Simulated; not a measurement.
# Al (Fm-3m) as a conductor: channels at the Fermi level, part 2 of 2

Aim: how many channels does Al (Fm-3m) offer at the Fermi level, and how does that depend on direction?

unnamed code; plane-wave DFT, PBE, JTH PAW files; ballistic transport by layer matching (Landauer), zero bias.

So far, lead conductance per cell (G₀): step 3 (current along the normal of (100)) 1.62.

## Step 4: Current along the normal of (110)

The cell is set up so that its first two vectors span the (110) plane. A perfect crystal passes every channel, so the count of right-moving states at the Fermi level is the result.

This run holds the same structure in another cell (b 2.864 → 4.050 Å, c 4.050 → 2.864 Å).

input.yaml

```yaml
crystal:
  lattice:
    - [2.8635066922, 0.0, 0.0]
    - [0.0, 4.04961, 0.0]
    - [0.0, 0.0, 2.8635066922]
  atoms:
    - { symbol: Al, position: [0.0, 0.0, 0.0] }
    - { symbol: Al, position: [0.5, 0.5, 0.5] }
hamiltonian:
  xc: pbe
  pseudopotentials: { kind: paw, source: jth }
scf:
  occupations: { method: fermi_dirac, width: 0.1 }
kpoints:
  mp_grid: { grid: [14, 10, 14] }
output:
  transmission:
    leads: [[0, 0]]
    kmesh: [28, 20]
    e_range: [-0.27, 0.27]
    de: 0.036
```

Run with:

```console
$ dft run input.yaml --threads 2 --pin off --max-ram 4096MiB --backend cpu --events-out ev --progress --plain --runs-dir out
```

Numbers of over 12 decimals in the logs are rounded to 6 here.

Log:

```text
[...]
Crystal: 2 atoms, lattice volume = 33.205 Å³
Basis set: ecut = 570 eV, 1055 PW (Γ)
Bands: 7, of which v1, the nominal top of the filled ones, is band 3 counted from 1 (2 counted from 0)
Symmetry: 32 space group operations
[...]
k-points: 216 of 1960
[...]
SCF iter   1: F=—  HF=-1074.936015 eV  |F-HF|=—  |Δ(HF+E_count)|=         —  Δρ=2.18e-2  dr2=1.52e-1  ethr=3.10e-3  ⟨swp⟩=8.5  Hψ=19531  notcnv=0
[...]
SCF iter   6: F=-1074.903543 eV  HF=-1074.903543 eV  |F-HF|=4.35e-10  |Δ(HF+E_count)|=   4.96e-8  Δρ=1.74e-6  dr2=1.07e-9  ethr=1.67e-9  ⟨swp⟩=4.6  Hψ=9003  notcnv=0
SCF 1 converged in 6 iterations: F = -1074.903543 eV  dr2 = 1.07e-9
[...]
transmission: 85 of 825 steps passed
transmission: 165 of 825 steps passed
[...]
transmission: 825 of 825 steps passed
SCF converged after 6 iterations
Free energy (F): -1074.903543 eV
[...]
Internal energy: -1074.875434 eV  (E = F + TS)
E sigma→0 (E₀):  -1074.889488 eV
Entropy (-TS):   -0.028109 eV (-14.055 meV/atom)
Fermi energy:    7.882324 eV
[...]
--- Band table (eV; the first three rows and the last of 216) ---
[...]
--- Transmission ---
  basis      : 137 plane waves across, 5 finite elements along
  points     : 165, standing for a mesh of 28 x 20
[...]
crystal 0  : Al2, at the sites [0, 0], period 2.8635 Å: whole cells are its period
[...]
filled         : 3.1 meV over the level at which it is neutral
    channels       : 2.212500e0 a spin
[...]
slowest decay  : 0.0128 /Å at (0.5000, 0.4000)
```

Wall time 2.8 min (2 threads of Arm Neoverse V2, shared host); peak memory 0.33 GiB.

This step gave:

```
cell area                                  : 11.60 Å²
ballistic conductance of the lead          : 1.47e15 S/m²
estimated errors of the lead's conductance : 0, 5.6, 0.1 % (band edges, k-mesh, distance from neutral)
lead conductance per cell                  : 2.202 G₀
```

Per spin. The open channels, zone mean, lead by energy, zero at the Fermi level:

```csv
energy (eV),"open channels, zone mean, lead"
-0.270,2.07
-0.234,2.09
-0.198,2.11
-0.162,2.09
-0.126,2.12
-0.090,2.16
-0.054,2.17
-0.018,2.19
0.018,2.21
0.054,2.23
0.090,2.23
0.126,2.24
0.162,2.23
0.198,2.28
0.234,2.29
0.270,2.27
```

Open channels over k1 and k2. At -0.0180 eV from the Fermi level (the log's summary may quote the solved energy on the other side of it).

Values, 12 rows by 16 columns, each cell a mean:
```
0.69 1.26 1.94 2.40 2.00 2.00 2.00 2.00 2.00 2.00 2.00 2.00 2.43 1.91 1.83 1.26
2.00 3.60 2.43 1.23 2.46 2.00 2.00 2.00 2.00 2.00 2.00 2.00 2.20 1.40 3.20 3.60
3.14 3.54 2.83 1.00 1.89 2.00 2.00 2.00 2.00 2.00 2.00 2.00 1.46 1.57 3.37 2.86
3.83 2.17 2.77 1.86 1.86 2.14 2.00 2.00 2.00 2.00 2.00 2.57 1.00 2.71 2.37 2.83
2.57 2.86 2.14 1.69 1.89 2.17 2.29 2.80 2.80 2.69 2.03 2.54 1.11 2.14 2.43 2.89
2.00 2.51 2.89 2.54 2.51 2.80 2.31 3.00 3.00 2.77 2.31 3.11 2.34 2.51 2.91 2.17
2.17 2.91 2.37 1.34 1.94 2.23 1.86 3.00 3.00 2.66 1.69 2.49 1.34 1.80 2.77 2.66
3.43 2.46 2.43 1.86 1.86 2.14 2.14 2.20 2.20 2.20 2.06 2.57 1.00 2.60 2.14 2.94
3.49 2.86 2.83 1.34 1.60 2.06 2.00 2.00 2.00 2.00 2.00 2.23 1.00 2.03 2.97 2.80
2.57 3.83 2.77 1.00 2.57 2.00 2.00 2.00 2.00 2.00 2.00 2.00 2.14 1.46 3.60 3.31
1.37 2.29 2.00 2.00 2.11 2.00 2.00 2.00 2.00 2.00 2.00 2.00 2.37 1.63 2.23 2.69
0.00 0.23 1.14 3.43 2.00 2.00 2.00 2.00 2.00 2.00 2.00 2.00 2.69 2.57 0.69 0.00
```
Columns: k1 (b1) from -0.5 to 0.464; rows upwards: k2 (b2) from -0.5 to 0.45.

K parallel (0, 0); listed up to 1.5 Å⁻¹. Table of Im kz of the slowest decaying states by energy, zero at the Fermi level:

```csv
energy (eV),decay 1 (Å⁻¹),decay 2 (Å⁻¹)
-0.270,1.35,1.38
-0.234,1.35,1.37
-0.198,1.35,1.37
-0.162,1.34,1.37
-0.126,1.34,1.36
-0.090,1.33,1.36
-0.054,1.33,1.36
-0.018,1.32,1.35
0.018,1.32,1.35
0.054,1.32,1.35
0.090,1.31,1.34
0.126,1.31,1.34
0.162,1.30,1.34
0.198,1.30,1.33
0.234,1.29,1.33
0.270,1.29,1.33
```

The ballistic conductance of the lead is 1.5e15 S/m², 4.2 % under the 1.5e15 S/m² of the last finished run, within the error estimates, leads' steps apart, of 4.9 and 5.6 %.

## Step 5: Current along the normal of (111)

The cell is set up so that its first two vectors span the (111) plane. A perfect crystal passes every channel, so the count of right-moving states at the Fermi level is the result.

System of this step: Al. It takes space group Fm-3m (No. 225, cubic). Conventional cell: a = 4.050 Å, b = 4.050 Å, c = 4.050 Å, α = 90.00°, β = 90.00°, γ = 90.00°. Nearest to Al lie 12 Al at 2.86 Å. built on the (1 1 1) plane.

input.yaml, the sections that differ from step 4:

```yaml
crystal:
  lattice:
    - [2.8635066922, 0.0, 0.0]
    - [-1.4317533461, 2.4798695393, 0.0]
    - [0.0, 0.0, 7.0141302708]
  atoms:
    - { symbol: Al, position: [0.0, 0.0, 0.0] }
    - { symbol: Al, position: [0.3333333333, 0.6666666667, 0.3333333333] }
    - { symbol: Al, position: [0.6666666667, 0.3333333333, 0.6666666667] }
kpoints:
  mp_grid: { grid: [16, 16, 6] }
output:
  transmission:
    leads: [[0, 0]]
    kmesh: [34, 34]
    e_range: [-0.27, 0.27]
    de: 0.036
# hamiltonian, scf: as in step 4
```

Log:

```text
[...]
Crystal: 3 atoms, lattice volume = 49.808 Å³
Basis set: ecut = 570 eV, 1563 PW (Γ)
Bands: 9, of which v1, the nominal top of the filled ones, is band 5 counted from 1 (4 counted from 0)
Symmetry: 36 space group operations
[...]
k-points: 162 of 1536
[...]
SCF iter   1: F=—  HF=-1612.418312 eV  |F-HF|=—  |Δ(HF+E_count)|=         —  Δρ=2.18e-2  dr2=2.27e-1  ethr=3.10e-3  ⟨swp⟩=10.5  Hψ=18147  notcnv=0
[...]
SCF iter   5: F=-1612.369366 eV  HF=-1612.369366 eV  |F-HF|=3.35e-9  |Δ(HF+E_count)|=   5.23e-6  Δρ=1.33e-5  dr2=6.61e-8  ethr=1.11e-9  ⟨swp⟩=4.9  Hψ=9473  notcnv=0
SCF 1 converged in 5 iterations: F = -1612.369366 eV  dr2 = 6.61e-8
[...]
transmission: 144 of 1368 steps passed
transmission: 276 of 1368 steps passed
[...]
transmission: 1368 of 1368 steps passed
SCF converged after 5 iterations
Free energy (F): -1612.369366 eV
[...]
Internal energy: -1612.332608 eV  (E = F + TS)
E sigma→0 (E₀):  -1612.350987 eV
Entropy (-TS):   -0.036758 eV (-12.253 meV/atom)
Fermi energy:    7.888796 eV
[...]
--- Band table (eV; the first three rows and the last of 162) ---
[...]
--- Transmission ---
  basis      : 85 plane waves across, 12 finite elements along
  points     : 114, standing for a mesh of 34 x 34
[...]
crystal 0  : Al3, at the sites [0, 0], period 7.0141 Å: whole cells are its period
[...]
filled         : 4.5 meV over the level at which it is neutral
    channels       : 1.371107e0 a spin
[...]
slowest decay  : 0.0668 /Å at (0.2941, 0.2941)
```

Run time: 1.8 min. Hardware: 2 threads; peak memory 0.36 GiB; 2.1 min of CPU time.

This step gave:

```yaml
free_energy: -1612.3694 eV
energy_at_zero_smearing: -1612.3510 eV
fermi_energy: 7.889 eV
cell_area: 7.101 Å²
ballistic_conductance_of_the_lead: 1.48e15 S/m²
estimated_errors_of_the_lead_s_conductance: 0, 3.1, 0.2 % (band edges, k-mesh, distance from neutral)
lead_conductance_per_cell: 1.353 G₀
```

Per spin. Open channels, zone mean, lead against energy, zero at the Fermi level:

```csv
energy (eV),"open channels, zone mean, lead"
-0.270,1.27
-0.234,1.29
-0.198,1.31
-0.162,1.30
-0.126,1.30
-0.090,1.29
-0.054,1.32
-0.018,1.34
0.018,1.37
0.054,1.37
0.090,1.38
0.126,1.42
0.162,1.40
0.198,1.41
0.234,1.41
0.270,1.45
```

Open channels over k1 and k2. At -0.0180 eV from the Fermi level (the log's summary may quote the solved energy on the other side of it).

Ten even steps from '0' (0.00) to '9' (3.00), each cell a mean:
```
6653466633356644556666666635666666
6435666433334466554466669630468666
5466665333333335566646568431033866
3666643333333333344666546630010366
5553333333333333333333555531131135
3333333333333333333333333336664666
4533333333333333333333333336468866
4663333333333333333333333335646666
6465333333333333333333333333664666
6456633333333333333333333333566366
6636653333333333333333333333366546
6663664333333333333333333333336645
6665466333333333333333333333334663
5666656433333333333333333333333366
3667754633333333333333333333333346
5668666633333333333333333333333333
3433233333333333333333333333333333
4651010036646555333333333333335566
4667220235764656664433333333466665
6668751035966654466653333333666643
6666666436666666644556643336665346
6666644634644666666556445336445566
```
Columns: k1 (b1) from -0.5 to 0.471; rows upwards: k2 (b2) from -0.5 to 0.471.

The ballistic conductance of the lead is 1.5e15 S/m², 0.39 % over the 1.5e15 S/m² of the last finished run, within the error estimates, leads' steps apart, of 5.6 and 3.1 %.

## Step 6: Figures of merit

This step: plane-wave DFT, PBE, JTH PAW files; ballistic transport by layer matching (Landauer), zero bias; Drude sums at 300 K from the states by energy.

Numbers from this step:

| Property | Result |
| --- | --- |
| neutral level | 0.01739 eV from the run's Fermi level |
| DOS at the Fermi level | 0.4096 states/eV a cell |
| DOS at the Fermi level per atom | 0.4096 states/eV an atom |
| plasma energies | 12.47, 12.47, 12.47 eV |
| r.m.s. Fermi speed | 1553235 m/s |
| resistivity × relaxation time, principal values | 3.15e-22, 3.15e-22, 3.15e-22 Ω m s |
| resistivity × relaxation time | 3.15e-22 Ω m s |

Conductivity over relaxation time, 300 K, Cartesian axes of the cell (S/(m s)):

```
3178550000000000065536                   -407                   -407
                  -407 3178550000000000065536                    407
                  -407                    407 3178550000000000065536
```

Density of states, thermal kernel of 300 K against energy, zero at the neutral level; read off at these points:

```csv
energy (eV),"density of states, thermal kernel of 300 K (states/eV a cell)"
-1.50,0.362
-1.35,0.372
-1.20,0.380
-1.05,0.388
-0.95,0.396
-0.85,0.403
-0.80,0.399
-0.65,0.385
-0.50,0.374
-0.35,0.386
-0.20,0.392
-0.05,0.406
0.00,0.410
0.05,0.412
0.20,0.419
0.35,0.421
0.50,0.422
0.65,0.422
0.80,0.422
0.95,0.421
1.05,0.422
1.20,0.428
1.35,0.433
1.50,0.436
```

Table of squared plasma energy, xx = yy = zz by chemical potential, zero at the neutral level:

```csv
chemical potential (eV),"squared plasma energy, xx = yy = zz (eV²)"
-1.50,131
-1.40,134
-1.35,135
-1.25,138
-1.20,139
-1.10,142
-1.00,144
-0.95,145
-0.85,147
-0.75,148
-0.70,148
-0.60,148
-0.55,147
-0.45,147
-0.35,147
-0.30,148
-0.20,149
-0.10,152
-0.05,154
0.00,156
0.05,157
0.10,159
0.20,163
0.30,167
0.35,168
0.45,171
0.55,174
0.60,176
0.70,178
0.75,180
0.85,182
0.95,184
1.00,185
1.10,187
1.20,189
1.25,191
1.35,193
1.40,195
1.50,197
```

The last column is rho x lambda for a spherical Fermi surface alone. Sharvin, by row:

```csv
run,G per area (S/m²),0.75 / (G per area) (Ω m²)
hkl100,1.53e15,4.89e-16
hkl110,1.47e15,5.10e-16
hkl111,1.48e15,5.08e-16
```

## Step 7: Current along the normal of (100), with changed settings

A repeat with a deliberate mistake in the input, to see how the program answers it.

This step: plane-wave DFT, PBE, JTH PAW files; ballistic transport by layer matching (Landauer), zero bias; changed: output.transmission.e_range = [-80, 80], output.transmission.de = 5, scf.max_iter = 100.

System of this step: Al. The structure is cubic, space group Fm-3m (No. 225). Conventional cell: a = 4.050 Å, b = 4.050 Å, c = 4.050 Å, α = 90.00°, β = 90.00°, γ = 90.00°. Nearest to Al lie 12 Al at 2.86 Å. built on the (1 0 0) plane.

input.yaml

```yaml
crystal:
  lattice:
    - [2.8635066922, 0.0, 0.0]
    - [0.0, 2.8635066922, 0.0]
    - [0.0, 0.0, 4.04961]
  atoms:
    - { symbol: Al, position: [0.0, 0.0, 0.0] }
    - { symbol: Al, position: [0.5, 0.5, 0.5] }
hamiltonian:
  xc: pbe
  pseudopotentials: { kind: paw, source: jth }
scf:
  occupations: { method: fermi_dirac, width: 0.1 }
  max_iter: 100
kpoints:
  mp_grid: { grid: [14, 14, 10] }
output:
  transmission: { leads: [[0, 0]], kmesh: [28, 28], e_range: [-80, 80], de: 5 }
```

Log:

```text
Error: inconsistent input (output.transmission.e_range, basis.ecutwfc): energies over 71 eV from the Fermi level are not served at this cutoff: ask for nearer ones, or raise it
```

It took 0.03 s on 2 threads; peak memory 0.075 GiB.

The input was rejected at the start.

The program's message: “Error: inconsistent input (output.transmission.e_range, basis.ecutwfc): energies over 71 eV from the Fermi level are not served at this cutoff: ask for nearer ones, or raise it”

The change that led to it: output.transmission.e_range = [-80, 80] and output.transmission.de = 5.

## Step 8: What came out

```json
{"Sharvin conductance along the normal of (100)": "1.5e15 S/m²", "Sharvin conductance along the normal of (110)": "1.5e15 S/m²", "Sharvin conductance along the normal of (111)": "1.5e15 S/m²", "DOS at the Fermi level per atom": "0.410 states/eV an atom", "r.m.s. Fermi speed": "1.6e6 m/s", "resistivity × relaxation time": "3.1e-22 Ω m s"}
```

Al (Fm-3m) conducts ballistically at 1.5 to 1.5×10¹⁵ S/m², above copper's free-electron value, G0 k_F²/4π = 1.14×10¹⁵ S/m² for k_F = 1.36 Å⁻¹. The mean over these directions is 1.5×10¹⁵ S/m²; for a spherical Fermi surface 3/(4 G/A) would give ρλ = 5.0×10⁻¹⁶ Ω m², and narrow wires want a small ρλ. The best direction conducts 4.3 % more than the worst; with an error estimate of up to 5.6 % on each value, that isn't resolved. With the measured resistivity, 2.733 µΩ cm at 300 K (CRC Handbook of Chemistry and Physics, 84th ed., 2003, Electrical Resistivity of Pure Metals), ρτ gives a relaxation time of 12 fs and a mean free path near 18 nm. A ballistic conductance counts channels; it says nothing of how often electrons scatter.

[Logs are printed without paths, hosts, clocks, repeated set-up lines and the standing remarks that a program may print on its own settings, such as how far it seeks lower states.]

[Hosts, paths, dates, database ids (printed as entryN), source tags and the programs' standing remarks are cut or masked in the printed files.]
